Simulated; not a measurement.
# AlP (F-43m): the dielectric response against the k mesh, part 2 of 2

Aim: how dense a k mesh do ε∞ and the zone-centre modes of AlP (F-43m) need?

DFT LDA, scalar-relativistic, plane waves, PAW; PAW set soft_1.

So far. Step 3 (Tight relaxation): The forces vanish by symmetry and the pressure is 0.001 GPa, within the tolerances set. The cell now holds 20.06 Å³/atom. The relaxed cell has a = 5.434 Å (conventional setting).

The database entry behind the starting cell differs from later determinations by our own check (0.1 to 0.3 % short, probably kX units), so it need not match the best structure at ambient conditions.

## (4) Response on one mesh, 4×4×4

Phonons follow from the second derivative of the energy, found here by linear response.

The response is solved on 4×4×4 k points.

input.yaml reads:

```yaml
crystal:
  lattice:
    - [0.0, 2.7169489912, 2.7169489912]
    - [2.7169489912, 0.0, 2.7169489912]
    - [2.7169489912, 2.7169489912, 0.0]
  atoms:
    - { symbol: Al, position: [0.0, 0.0, 0.0] }
    - { symbol: P, position: [0.75, 0.75, 0.75] }
kpoints:
  mp_grid: { grid: [4, 4, 4] }
hamiltonian:
  xc: lda
  pseudopotentials: { kind: paw, paw: { folder: soft_1 }, xc_functional: pbe }
scf:
  occupations: { method: fixed }
output:
  eigenvalues: true
phonons:
  method: dfpt
  dielectric: true
  rigid_motions: translations
  field_mesh: kpoints
```

Run with:

```
dft run input.yaml --threads 4 --pin off --max-ram 10240MiB --backend cpu --events-out ev --progress --plain --runs-dir out
```

Numbers of over 12 decimals in the logs are rounded to 6 here.

What it wrote:

```text
[...]
Crystal: 2 atoms, lattice volume = 40.112 Å³
Basis set: ecut = 420 eV, 749 PW (Γ), exchange–correlation on 54×54×54 points (8 copies of the dense FFT grid, shifted against one another)
Bands: 8, of which v1, the nominal top of the filled ones, is band 4 counted from 1 (3 counted from 0)
Symmetry: 24 space group operations
k-points: 18 of 64 (irreducible under 4 space group operations, time reversal used)
[...]
SCF iter   1: F=—  HF=-1240.352014 eV  |F-HF|=—  |Δ(HF+E_count)|=         —  Δρ=4.66e-2  dr2=1.15e0  ethr=3.10e-3  ⟨swp⟩=5.4  Hψ=1091  notcnv=0  defer=23
[...]
SCF iter   8: F=-1239.935923 eV  HF=-1239.935923 eV  |F-HF|=3.87e-12  |Δ(HF+E_count)|=  1.03e-10  Δρ=1.49e-7  dr2=7.61e-12  ethr=1.25e-12  ⟨swp⟩=9.8  Hψ=1212  notcnv=0
SCF 1 converged in 8 iterations: F = -1239.935923 eV  dr2 = 7.61e-12
[...]
NSCF: frozen V_eff on 1 k-points
DFPT response loops at Γ: preconditioner auto → none (the input reference at scf.mixing.eps_inf says where Resta's filter doesn't serve); β = 0.50; Broyden in place of MSR1
WARN: field response: the 4×4×4 k-mesh looks too coarse for the field response at k = (0.0000, -0.5000, -0.5000), direct gap 3.538 eV: take ε∞, Z* and everything formed from them as unconverged in the mesh. The response there varies over an interband length of 1.71 Å as this mesh's differences read it, which a coarse mesh reads short; the mesh's real-space period, 15.4 Å, is under 14 times that, 23.9 Å: field_mesh: auto, beside no phonons.dynamical_quadrupoles, solves it inside a basis that this mesh spans and, under method: fd, where it gets none, on a denser mesh; else type a denser kpoints.mp_grid, and compare
SCF converged after 8 iterations
Free energy (F): -1239.935923 eV
[...]
Internal energy: -1239.935923 eV  (E = F + TS)
E sigma→0 (E₀):  -1239.935923 eV
Fermi energy:    5.033741 eV
[...]
--- Band table (eV; the first three rows and the last of 18) ---
[...]
--- Phonons (Γ-DFPT): 2 representative perturbations + reference, on 18 of 64 k-points (Σ response iterations 6) ---
  k mesh reduced under 4 symmetry operations, with k and −k counted as one. Each operation leaves every solved perturbation unchanged. A smaller set is not considered because the run solves the response to a homogeneous field
  ASR residual: 5.522e-5 → 0.000e0 eV/Å²; symmetrization residual: 7.297e-7 eV/Å²
  ASR residual per site (eV/Å²): 1.21e-5 5.52e-5
  Γ frequencies (cm⁻¹): 0.00 0.00 0.00 441.27 441.27 441.27
  ε∞ (high-frequency dielectric tensor):
        7.184074     0.000000    -0.000000
       -0.000000     7.184074     0.000000
        0.000000     0.000000     7.184074
  ε⁰ (static dielectric tensor: ions relaxed, cell fixed):
        9.327711     0.000000     0.000000
       -0.000000     9.327711    -0.000000
        0.000000    -0.000000     9.327711
  ε⁰ − ε∞ (ionic part):
        2.143637     0.000000     0.000000
        0.000000     2.143637    -0.000000
        0.000000    -0.000000     2.143637
  softest optical mode at Γ: 441.27 cm⁻¹; the repairs (sum rule, projections) moved no ω² at Γ by more than (0.73 cm⁻¹)²
  Born effective charges Z* (e; rows j = field, columns β = displacement):
    site 0:
         2.21507   -0.00000    0.00000
         0.00000    2.21507    0.00000
         0.00000   -0.00000    2.21507
    site 1:
        -2.21507    0.00000   -0.00000
        -0.00000   -2.21507   -0.00000
        -0.00000    0.00000   -2.21507
  Z* charge neutrality: 7.586e-7 e pre-enforcement
  k-mesh period / interband length: 15.4 Å / 1.71 Å = 8.99 at k = (0.0000, -0.5000, -0.5000), direct gap 3.538 eV — UNDER 14: by this measure the k-mesh is too coarse for the response
  optical modes at Γ without the LO–TO term, one row a degenerate level:
      ω (cm⁻¹)  modes    IR ((D/Å)²/amu)
        441.27      3            23.5499
  optical modes at Γ + LO–TO along q̂ = [1.0000, 0.0000, 0.0000]:
      ω (cm⁻¹)  modes    IR ((D/Å)²/amu)
        441.27      2            15.6999
        502.81      1             7.8500
  optical modes at Γ + LO–TO along q̂ = [0.0000, 1.0000, 0.0000]:
      ω (cm⁻¹)  modes    IR ((D/Å)²/amu)
        441.27      2            15.6999
        502.81      1             7.8500
  optical modes at Γ + LO–TO along q̂ = [0.0000, 0.0000, 1.0000]:
      ω (cm⁻¹)  modes    IR ((D/Å)²/amu)
        441.27      2            15.6999
        502.81      1             7.8500
```

Wall time 0.98 s (4 threads of AMD EPYC 7B13 (Zen 3), shared host); peak memory 0.39 GiB; 2.9 s of CPU time.

Reading the cycles: dr2 is the Hartree energy of the density residual (eV), the measure of convergence; HF is the Harris–Foulkes estimate of the energy, which meets the free energy F at convergence.

A gap read on the k-mesh alone can miss the band edges.

Numbers from this step:

* gap on the k-mesh: 1.383 eV
* sum-rule residual before enforcement: 5.52e-5 eV/Å²
* miss of the charge sum rule: 7.59e-7 e
* point group: -43m
* highest optical mode at the zone centre (no LO-TO term): 441.3 cm⁻¹
* lowest optical zone-centre mode: 441.3 cm⁻¹
* mean high-frequency dielectric constant: 7.184
* largest Born charge (third of the trace): 2.215 e
* mean static dielectric constant: 9.328
* top of the zone-centre spectrum with the field: 502.8 cm⁻¹

The optical mode without the LO-TO term lies at 441.3 cm⁻¹.

## (5) Response on one mesh, 20×20×20

The response is solved on 20×20×20 k points.

input.yaml: that of step 4 with these lines changed.

```diff
@@ -9,3 +9,3 @@
 kpoints:
-  mp_grid: { grid: [4, 4, 4] }
+  mp_grid: { grid: [20, 20, 20] }
 hamiltonian:
```

What it wrote:

```text
[...]
Crystal: 2 atoms, lattice volume = 40.112 Å³
Basis set: ecut = 420 eV, 749 PW (Γ), exchange–correlation on 54×54×54 points (8 copies of the dense FFT grid, shifted against one another)
Bands: 8, of which v1, the nominal top of the filled ones, is band 4 counted from 1 (3 counted from 0)
Symmetry: 24 space group operations
k-points: 1166 of 8000 (irreducible under 4 space group operations, time reversal used)
[...]
optical modes at Γ + LO–TO along q̂ = [1.0000, 0.0000, 0.0000]:
      ω (cm⁻¹)  modes    IR ((D/Å)²/amu)
[...]
optical modes at Γ + LO–TO along q̂ = [0.0000, 1.0000, 0.0000]:
      ω (cm⁻¹)  modes    IR ((D/Å)²/amu)
        440.13      2            15.7340
        493.88      1             7.8670
  optical modes at Γ + LO–TO along q̂ = [0.0000, 0.0000, 1.0000]:
      ω (cm⁻¹)  modes    IR ((D/Å)²/amu)
        440.13      2            15.7340
        493.88      1             7.8670
[key lines of the parts left out:]
SCF converged after 8 iterations
Free energy (F): -1240.041276 eV
Fermi energy:    4.991864 eV
```

It took 33 s on 4 threads; peak memory 1.4 GiB.

This step gave:

| Property | Result |
| --- | --- |
| gap on the k-mesh | 1.419 eV |
| sum-rule residual before enforcement | 3.68e-5 eV/Å² |
| miss of the charge sum rule | 8.27e-7 e |
| highest optical mode at the zone centre (no LO-TO term) | 440.1 cm⁻¹ |
| lowest optical zone-centre mode | 440.1 cm⁻¹ |
| mean high-frequency dielectric constant | 8.332 |
| largest Born charge (third of the trace) | 2.217 e |
| mean static dielectric constant | 10.49 |
| top of the zone-centre spectrum with the field | 493.9 cm⁻¹ |

The optical mode without the LO-TO term lies at 440.1 cm⁻¹.

For the mean high-frequency dielectric constant, step 4 gave 7.18; this run, with k-mesh 20×20×20 and k divisions 20, gives 8.33 (+16 %).

## (6) All members side by side

The members are set side by side, also those not shown above.

One cell throughout; the field response is solved on the k mesh of the run itself. The response against the k mesh:

```csv
k divisions along a1,ε∞,ε0,"largest Born charge in size, a third of the trace (e)","top mode with the field, highest of q along x, y and z (cm⁻¹)",mode 4 T2 (cm⁻¹)
4,7.184,9.328,2.215,502.8,441.3
6,7.958,10.12,2.217,496.4,440.3
8,8.217,10.38,2.217,494.6,440.1
10,8.297,10.46,2.217,494.1,440.1
12,8.321,10.48,2.217,493.9,440.1
14,8.329,10.49,2.217,493.9,440.1
16,8.331,10.49,2.217,493.9,440.1
20,8.332,10.49,2.217,493.9,440.1
```

## (7) Outcome

```json
{
  "members": "8",
  "optical mode (no LO-TO term), 4 k divisions": "441.3 cm⁻¹",
  "optical mode (no LO-TO term), 20 k divisions": "440.1 cm⁻¹"
}
```

**Reading.** ε∞ goes from 7.18 at 4 divisions to 8.33 at 20; from 10 divisions on it stays within 1 % of the last value. The highest mode without the field stays within 1 cm⁻¹ of its last value from 6 divisions on. The top mode with the field moves by -8.9 cm⁻¹ over the series. With bars of 1 % on ε∞ and 1 cm⁻¹ on this mode, ε∞ needs the denser mesh. These are harmonic frequencies at zero temperature: anharmonic shifts, linewidths and thermal expansion are left out. The PAW files were made for PBE; the program adapts parts of them to the functional of the run, but their partial waves stay those of PBE, an approximation that was not tested in this session. Only the zone centre was solved, so an instability at another wavevector cannot show here.

[Logs are printed without paths, hosts, clocks, repeated set-up lines and the standing remarks that a program may print on its own settings, such as how far it seeks lower states.]

[Hosts, paths, dates, database ids (printed as entryN), source tags and the programs' standing remarks are cut or masked in the printed files.]
